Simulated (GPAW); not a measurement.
# S K edge of the forms of Cu2S

Can the S K edge tell the forms of Cu2S apart?

Each spectrum comes from a core-hole supercell calculation (GPAW, LDA, excited-electron core hole (neutral cell), supercells with 6.8 to 7.0 Å between holes, Gaussian full width 0.9 eV up to 4 eV, rising linearly to 3.5 eV at 25 eV). Logs are left out.

## Step 1: The absorbers

| crystal | absorber's surroundings | own zero (eV) | rising edge (eV) | first and strongest maxima up to 24 eV above its own zero, eV (height) |
| --- | --- | --- | --- | --- |
| Cu2S (C2/c) | 2 Cu at 2.17 Å, 2 Cu at 2.25 Å and 1 Cu at 2.36 Å (5-fold, site symmetry 2) | 2458.1 | 2458.3 | 3.1 eV (1.91), 7.4 eV (0.93) and 11.9 eV (1.14) |
| Cu2S (I4_1/amd) | 4 Cu at 2.26 Å (tetrahedral, site symmetry -4m2) | 2457.6 | 2457.8 | 2.0 eV (1.90), 5.3 eV (1.44) and 10.1 eV (0.94) |

Volume per atom: 16.19 Å³ (C2/c) and 15.57 Å³ (I4_1/amd).

The rising edge is the photon energy at which the scaled intensity first reaches 0.6 (total-energy differences, less 16.8 eV, the free-atom term for the hole's spin); it carries a common error. In the free atom LDA prices this hole about 9 eV below PBE, which is itself good to a few eV.

## Step 2: The spectra

Energy from 2457.6 eV, the lowest zero; each curve has a mean of 1 over its first 20 eV:

```csv
E (eV),Cu2S C2/c,Cu2S I4_1/amd
-2.00,0.00,0.00
-1.25,0.00,0.00
-0.50,0.00,0.06
0.25,0.23,0.69
1.00,0.90,1.56
1.75,1.20,1.88
2.50,1.32,1.79
3.25,1.83,0.81
4.00,1.91,0.66
4.75,1.57,1.21
5.50,0.83,1.41
6.25,0.74,1.26
7.00,0.79,1.01
7.75,0.93,0.84
8.50,0.84,0.83
9.25,0.72,0.88
10.00,0.75,0.94
10.75,0.85,0.91
11.50,1.03,0.86
12.25,1.14,0.85
13.00,1.09,0.86
13.75,1.01,0.87
14.50,0.94,0.87
15.25,0.91,0.86
16.00,0.90,0.87
16.75,0.86,0.86
17.50,0.80,0.83
18.25,0.76,0.81
19.00,0.77,0.80
19.75,0.79,0.79
20.50,0.80,0.78
21.25,0.81,0.77
22.00,0.80,0.77
22.75,0.79,0.80
23.50,0.79,0.86
24.25,0.80,0.91
25.00,0.82,0.94
25.75,0.83,0.93
26.50,0.84,0.90
27.25,0.83,0.86
28.00,0.79,0.82
28.75,0.75,0.81
29.50,0.73,0.81
30.25,0.72,0.83
31.00,0.73,0.85
```

## Step 3: Reading

After the best relative shift (up to 4 eV allowed) the shapes differ by 29 % r.m.s. (of the curve's own r.m.s. level). Between 0 and 20 eV on the axis shown, they part most near 3.6 eV, where Cu2S (C2/c) is higher by 1.3. The rising edges span 0.5 eV, lowest for Cu2S (I4_1/amd). The computed edges of the forms differ. How much of a difference is left by the finite cells wasn't tested for these crystals. A K edge sees empty p states on the absorber.

 Lifetime broadening is put in by hand, and intensities beyond about 20 eV depend on it. Meshes are coarse enough for small ripples in Cu2S (C2/c) and Cu2S (I4_1/amd). The structures are entries of the Materials Project (computed), used as given.

Wall times in the study that this comes from, which may hold more runs than are used here (GPAW, LDA, Cu2S, cutoff 430 eV), all on 4 MPI ranks of Intel Xeon Platinum 8488C (Sapphire Rapids), shared host:

| run | atoms | k-mesh | spectrum's k-mesh | empty bands | core hole | runs | wall time |
| --- | --- | --- | --- | --- | --- | --- | --- |
| SCF | 6 | 7×7×7 | – | – | – | 1 | 20 s |
| SCF | 18 | 3×3×3 | – | – | – | 2 | 46 to 69 s each |
| core-level spectrum | 18 | 3×3×3 | 4×4×4 | 169 | XCH | 1 | 2.9 min |
| SCF | 6 | 7×7×4 | – | – | – | 1 | 29 s |
| core-level spectrum | 18 | 3×3×3 | 4×4×4 | 176 | XCH | 1 | 4.8 min |

[Logs are printed without paths, hosts, clocks, repeated set-up lines and the standing remarks that a program may print on its own settings, such as how far it seeks lower states.]

[Hosts, paths, dates, database ids (printed as entryN), source tags and the programs' standing remarks are cut or masked in the printed files.]
